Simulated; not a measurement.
# The substitutional impurity Lu_Li in LiCl (Fm-3m) at charge +1

Aim: the structure, spin and electronic states of Lu_Li in LiCl (Fm-3m) with charge +1. The model is a cell of 32 host atoms with 1 Li taken out and 1 Lu put in.

Method: plane-wave PAW DFT, LDA; relaxation and single points of a defect supercell at fixed charge in a uniform background.

### Step 1. Starting point

The cell holds 32 atoms: 15 Li, 1 Lu and 16 Cl. Cell: a = 8.598 Å, b = 8.598 Å, c = 8.598 Å, α = 109.5°, β = 109.5°, γ = 109.5°. It derives from LiCl (space group Fm-3m). Nearest the centre at fractional (0.250, 0.500, 0.250): Lu7 at 0.00 Å, Cl24 at 2.48 Å, Cl28 at 2.48 Å, Cl27 at 2.48 Å, Cl22 at 2.48 Å, Cl18 at 2.48 Å, Cl19 at 2.48 Å, Li2 at 3.51 Å. The cell carries charge +1.

Known beforehand: the electronic dielectric constant, 3.15, and the static one, 9.35, computed on the host (DFPT, PBEsol, on the LDA cell), and a cell off the functional's own equilibrium shifts the ionic part.

The cell's shortest repeat is 8.6 Å.

Spin is on, and the cell's moment is fixed at 1 μB.

### Step 2. Relaxation, LDA

Random displacements of about 0.08 Å break the site symmetry at the start, so that the relaxation can reach a distorted minimum if there is one. Forces are taken at the zone centre alone. The cell holds 1 electron fewer than the neutral one, with a uniform background that keeps it neutral on the whole. The electron count is odd, so at least one spin is unpaired; this run locks the moment at 1 μB.

File qp1_M1.relax/input.yaml:

```yaml
crystal:
  lattice:
    - [-4.96421265, 4.96421265, 4.96421265]
    - [4.96421265, -4.96421265, 4.96421265]
    - [4.96421265, 4.96421265, -4.96421265]
  atoms:
    - { symbol: Li, position: [0.0, 0.0, 0.0] }
    - { symbol: Li, position: [0.0, 0.25, 0.75] }
    - { symbol: Li, position: [0.0, 0.5, 0.5] }
    - { symbol: Li, position: [0.0, 0.75, 0.25] }
    - { symbol: Li, position: [0.25, 0.0, 0.75] }
    - { symbol: Li, position: [0.25, 0.25, 0.5] }
    - { symbol: Li, position: [0.25, 0.5, 0.25] }
    - { symbol: Li, position: [0.25, 0.75, 0.0] }
    - { symbol: Li, position: [0.5, 0.0, 0.5] }
    - { symbol: Li, position: [0.5, 0.25, 0.25] }
    - { symbol: Li, position: [0.5, 0.5, 0.0] }
    - { symbol: Li, position: [0.5, 0.75, 0.75] }
    - { symbol: Li, position: [0.75, 0.0, 0.25] }
    - { symbol: Li, position: [0.75, 0.25, 0.0] }
    - { symbol: Li, position: [0.75, 0.5, 0.75] }
    - { symbol: Li, position: [0.75, 0.75, 0.5] }
    - { symbol: Cl, position: [0.0, 0.0, 0.5] }
    - { symbol: Cl, position: [0.0, 0.25, 0.25] }
    - { symbol: Cl, position: [0.0, 0.5, 0.0] }
    - { symbol: Cl, position: [0.0, 0.75, 0.75] }
    - { symbol: Cl, position: [0.25, 0.0, 0.25] }
    - { symbol: Cl, position: [0.25, 0.25, 0.0] }
    - { symbol: Cl, position: [0.25, 0.5, 0.75] }
    - { symbol: Cl, position: [0.25, 0.75, 0.5] }
    - { symbol: Cl, position: [0.5, 0.0, 0.0] }
    - { symbol: Cl, position: [0.5, 0.25, 0.75] }
    - { symbol: Cl, position: [0.5, 0.5, 0.5] }
    - { symbol: Cl, position: [0.5, 0.75, 0.25] }
    - { symbol: Cl, position: [0.75, 0.0, 0.75] }
    - { symbol: Cl, position: [0.75, 0.25, 0.5] }
    - { symbol: Cl, position: [0.75, 0.5, 0.25] }
    - { symbol: Cl, position: [0.75, 0.75, 0.0] }
  supercell: [1, 1, 1]
  defects: [{ substitution: { at: 6, symbol: Lu } }]
total_charge: 1
basis:
  ecutwfc: 420
  xc_grid: 2
hamiltonian:
  xc: lda
  pseudopotentials: { kind: paw, paw: { folder: soft_1 }, xc_functional: pbe }
kpoints:
  mp_grid: { grid: [1, 1, 1] }
magnetization:
  spin_polarized: true
  initial_magnetization: 1
  spin_locking: { lock_magnetization: hard }
scf:
  occupations: { method: fixed }
  max_iter: 100
output:
  forces: true
  charged_corrections: { epsilon: 3.15, static_epsilon: 9.35 }
relax:
  f_tol: 0.03
  max_steps: 80
  random_displacement: { amplitude: 0.08, seed: 1381 }
checkpoint:
  write: "../qp1_M1.relax.run"
  compress: false
  write_wavefunctions: true
  write_every: 100000
```

Run with:

```bash
dft run input.yaml --threads 4 --pin off --max-ram 15073MiB --backend cpu --events-out ev --progress --plain --runs-dir out
```

Numbers of over 12 decimals in the logs are rounded to 6 here.

What it wrote:

```text
[... repeated set-up lines and file paths are left out, and long positions are rounded to six places ...]
Engine: dft, x86_64-unknown-linux-gnu
Pseudopotentials: kind: paw
Pseudopotential: Li, paw, valence charge 3, recommended cutoff 420 eV (normal), soft_1/Li.paw
Pseudopotential: Lu, paw, valence charge 25, recommended cutoff 420 eV (normal), soft_1/Lu.paw
Pseudopotential: Cl, paw, valence charge 7, recommended cutoff 420 eV (normal), soft_1/Cl.paw
Functional definition: SPW92
  exchange = slater_x
  correlation = pw_c
Crystal: 32 atoms, lattice volume = 489.340 Å³
Basis set: ecut = 420 eV, 9597 PW (Γ), exchange–correlation on 120×120×120 points (8 copies of the dense FFT grid, shifted against one another)
Bands: 123, of which v1, the nominal top of the filled ones, is band 91 counted from 1 (90 counted from 0)
Symmetry: 1 space group operations
k-points: 1
Non-local potential: Li, projectors of the file, l = 0: 3, l = 1: 2, l = 2: 1
Non-local potential: Lu, projectors of the file, l = 0: 3, l = 1: 2, l = 2: 2, l = 3: 3
Non-local potential: Cl, projectors of the file, l = 0: 2, l = 1: 2, l = 2: 1
PAW form: soft (Blöchl's): semilocal exchange-correlation on the pseudo side does not see the compensation charge
PAW frozen core: Lu, regenerated for the run's functional, and the local potential with it (the file was generated under x = pbe(κ = 0.804, μ = 0.219515), c = pbe(β = 0.066725))
PAW frozen core: Cl, regenerated for the run's functional, and the local potential with it (the file was generated under x = pbe(κ = 0.804, μ = 0.219515), c = pbe(β = 0.066725))
PAW one-centre angular grid: Li, 110 points (default); XC on 64 Gauss nodes
PAW one-centre angular grid: Lu, 590 points (default); XC on 64 Gauss nodes
PAW one-centre angular grid: Cl, 110 points (default); XC on 64 Gauss nodes
Initial density: superposition of atomic densities (chi_scale 0.1, normalization cell, long waves kept (reshape's long-wave potential 0.24 eV rms))
Starting moments: Σ|m| = 1 μB on 32 of 32 sites
Initial wavefunctions: pseudopotential atomic-orbital guess
Functional: x = slater, c = lda
SCF iter   1: F=—  HF=-34345.416455 eV  |F-HF|=—  |Δ(HF+E_count)|=         —  Δρ=8.81e-2 (↑8.59e-2 ↓8.81e-2)  dr2=4.97e2  dr2_m=7.08e-2  M=1.000 μB ∫|m|=1.010 μB  β_m=0.30  ethr=3.10e-3  ⟨swp⟩=4.0  Hψ=900  notcnv=0  defer=56
preconditioner: auto → Resta (q_TF=auto, 2.312 Å⁻¹)  ε∞=3.4  [insulator: Δε(μ)=0.028 eV  Ē_g=12.280 eV  n_scr=86 (ndim 8)  ℏωp=19.1 eV  f_vac=0.000  ε∞_Penn≈3.4]
spin=Collinear: Resta preconditioning applied to the charge; magnetization (m = ρ↑ − ρ↓) channel mixes plain (no charge-response kernel on spin).
SCF iter   2: F=—  HF=-34290.523634 eV  |F-HF|=—  |Δ(HF+E_count)|=    5.49e1  Δρ=1.65e-2 (↑1.48e-2 ↓1.65e-2)  dr2=3.46e0  dr2_m=1.14e-1  M=1.000 μB ∫|m|=1.014 μB  β_m=0.30  ethr=3.10e-3  ⟨swp⟩=7.0  Hψ=589  notcnv=0  defer=60
[...]
SCF iter   8: F=—  HF=-34287.136423 eV  |F-HF|=—  |Δ(HF+E_count)|=   6.22e-3  Δρ=3.51e-3 (↑3.51e-3 ↓4.80e-4)  dr2=6.64e-2  dr2_m=1.37e-2  M=1.000 μB ∫|m|=1.058 μB  β_m=0.58  ethr=5.50e-5  ⟨swp⟩=3.0  Hψ=342  notcnv=0  defer=61
SCF iter   9: F=—  HF=-34287.134795 eV  |F-HF|=—  |Δ(HF+E_count)|=   1.63e-3  Δρ=6.76e-3 (↑6.76e-3 ↓3.48e-4)  dr2=2.06e-1  dr2_m=5.13e-2  M=1.000 μB ∫|m|=1.062 μB  β_m=0.45  ethr=3.67e-5  ⟨swp⟩=3.5  Hψ=201  notcnv=0  defer=61  recentre
SCF iter  10: F=—  HF=-34287.133119 eV  |F-HF|=—  |Δ(HF+E_count)|=   1.68e-3  Δρ=4.99e-3 (↑4.99e-3 ↓2.03e-4)  dr2=1.07e-1  dr2_m=2.80e-2  M=1.000 μB ∫|m|=1.058 μB  β_m=0.60  ethr=3.67e-5  ⟨swp⟩=3.0  Hψ=290  notcnv=0  defer=61
[...]
SCF iter  91: F=-34287.114651 eV  HF=-34287.132605 eV  |F-HF|=1.80e-2  |Δ(HF+E_count)|=   2.76e-5  Δρ=3.87e-3 (↑3.87e-3 ↓3.34e-5)  dr2=6.51e-2  dr2_m=1.68e-2  M=1.000 μB ∫|m|=1.061 μB  β_m=0.00  ethr=2.09e-5  ⟨swp⟩=1.0  Hψ=191  notcnv=0  defer=55
SCF iter  92: F=-34287.121956 eV  HF=-34287.132574 eV  |F-HF|=1.06e-2  |Δ(HF+E_count)|=   3.09e-5  Δρ=2.96e-3 (↑2.96e-3 ↓1.91e-5)  dr2=3.88e-2  dr2_m=9.82e-3  M=1.000 μB ∫|m|=1.056 μB  β_m=0.01  ethr=2.09e-5  ⟨swp⟩=1.0  Hψ=191  notcnv=0  defer=55
SCF iter  93: F=-34287.122739 eV  HF=-34287.132502 eV  |F-HF|=9.76e-3  |Δ(HF+E_count)|=   7.18e-5  Δρ=3.04e-3 (↑3.04e-3 ↓8.63e-6)  dr2=4.04e-2  dr2_m=1.03e-2  M=1.000 μB ∫|m|=1.055 μB  β_m=0.00  ethr=2.09e-5  ⟨swp⟩=1.0  Hψ=191  notcnv=0  defer=55
SCF iter  94: F=-34287.122778 eV  HF=-34287.132428 eV  |F-HF|=9.65e-3  |Δ(HF+E_count)|=   7.48e-5  Δρ=3.05e-3 (↑3.05e-3 ↓5.96e-6)  dr2=4.07e-2  dr2_m=1.04e-2  M=1.000 μB ∫|m|=1.055 μB  β_m=0.00  ethr=2.09e-5  ⟨swp⟩=1.0  Hψ=191  notcnv=0  defer=55
SCF iter  95: F=-34287.092189 eV  HF=-34287.132477 eV  |F-HF|=4.03e-2  |Δ(HF+E_count)|=   4.90e-5  Δρ=6.37e-3 (↑6.37e-3 ↓4.37e-6)  dr2=1.76e-1  dr2_m=4.55e-2  M=1.000 μB ∫|m|=1.053 μB  β_m=0.00  ethr=2.09e-5  ⟨swp⟩=1.0  Hψ=191  notcnv=0  defer=55  recentre
SCF iter  96: F=-34287.071176 eV  HF=-34287.132689 eV  |F-HF|=6.15e-2  |Δ(HF+E_count)|=   2.13e-4  Δρ=7.36e-3 (↑7.36e-3 ↓5.81e-6)  dr2=2.38e-1  dr2_m=6.07e-2  M=1.000 μB ∫|m|=1.060 μB  β_m=0.00  ethr=2.09e-5  ⟨swp⟩=1.0  Hψ=191  notcnv=0  defer=55
SCF iter  97: F=-34287.096250 eV  HF=-34287.132456 eV  |F-HF|=3.62e-2  |Δ(HF+E_count)|=   2.34e-4  Δρ=5.98e-3 (↑5.98e-3 ↓4.87e-6)  dr2=1.54e-1  dr2_m=4.01e-2  M=1.000 μB ∫|m|=1.054 μB  β_m=0.00  ethr=2.09e-5  ⟨swp⟩=1.0  Hψ=191  notcnv=0  defer=55
SCF iter  98: F=-34287.122306 eV  HF=-34287.132485 eV  |F-HF|=1.02e-2  |Δ(HF+E_count)|=   2.97e-5  Δρ=2.96e-3 (↑2.96e-3 ↓7.93e-6)  dr2=3.86e-2  dr2_m=9.84e-3  M=1.000 μB ∫|m|=1.056 μB  β_m=0.00  ethr=2.09e-5  ⟨swp⟩=1.0  Hψ=445  notcnv=0
SCF iter  99: F=-34287.108795 eV  HF=-34287.132398 eV  |F-HF|=2.36e-2  |Δ(HF+E_count)|=   8.74e-5  Δρ=4.68e-3 (↑4.68e-3 ↓7.24e-6)  dr2=9.45e-2  dr2_m=2.45e-2  M=1.000 μB ∫|m|=1.058 μB  β_m=0.00  ethr=2.09e-5  ⟨swp⟩=1.0  Hψ=445  notcnv=0  recentre
SCF iter 100: F=-34287.104667 eV  HF=-34287.132532 eV  |F-HF|=2.79e-2  |Δ(HF+E_count)|=   1.34e-4  Δρ=4.99e-3 (↑4.99e-3 ↓2.59e-5)  dr2=1.08e-1  dr2_m=2.79e-2  M=1.000 μB ∫|m|=1.059 μB  β_m=0.00  ethr=2.09e-5  ⟨swp⟩=1.0  Hψ=445  notcnv=0
Error: did not converge after 100 iterations: dr2 = 1.08e-1 (threshold 2.25e-5), under the density mixer `msr1`, which `scf.mixing.algorithm: auto` chose by the deck's other keys (a typed `msr1` with `scf.mixing.negative_modes: turned` turns such directions [...]
```

The job ended after 7.2 s (4 threads of AMD EPYC 9R45, shared host; peak memory 0.66 GiB).

In the SCF lines HF is the Harris–Foulkes energy and dr2 the Hartree energy of the density residual, in eV; the loop may stop once dr2 is under the threshold and the program's other checks hold. Hψ counts applications of the Hamiltonian.

Residual by cycle:

cycle, log10 residual and a bar from the least value:
```
        1        2.7 ##############################
       10       -1.0 ###
       19       -0.6 ######
       28       -0.8 ####
       37       -1.3 #
       46       -1.4 
       55       -1.4 
       64       -0.9 ####
       73       -0.7 #####
       82       -0.8 ####
       91       -1.2 ##
      100       -1.0 ###
```

No converged result was reached; the numbers in the log don't describe the system.

After 100 cycles the residual stands at 0.11, against 0.040 at cycle 51 and a least value of 0.038. The cap of 100 cycles in the input ended the loop.

The program's message: “Error: did not converge after 100 iterations: dr2 = 1.08e-1 (threshold 2.25e-5), under the density mixer `msr1`, which `scf.mixing.algorithm: auto` chose by the deck's other keys (a typed `msr1` with …”

(Continued in part 2 of 3.)

[Logs are printed without paths, hosts, clocks, repeated set-up lines and the standing remarks that a program may print on its own settings, such as how far it seeks lower states.]

[Hosts, paths, dates, database ids (printed as entryN), source tags and the programs' standing remarks are cut or masked in the printed files.]

[A defect's name tells the site on which it was built; relaxed atoms can leave that site.]

[For some hosts the program warned that the k-mesh of the response run may be too coarse for force constants and the static dielectric constant; such warnings are not shown here.]
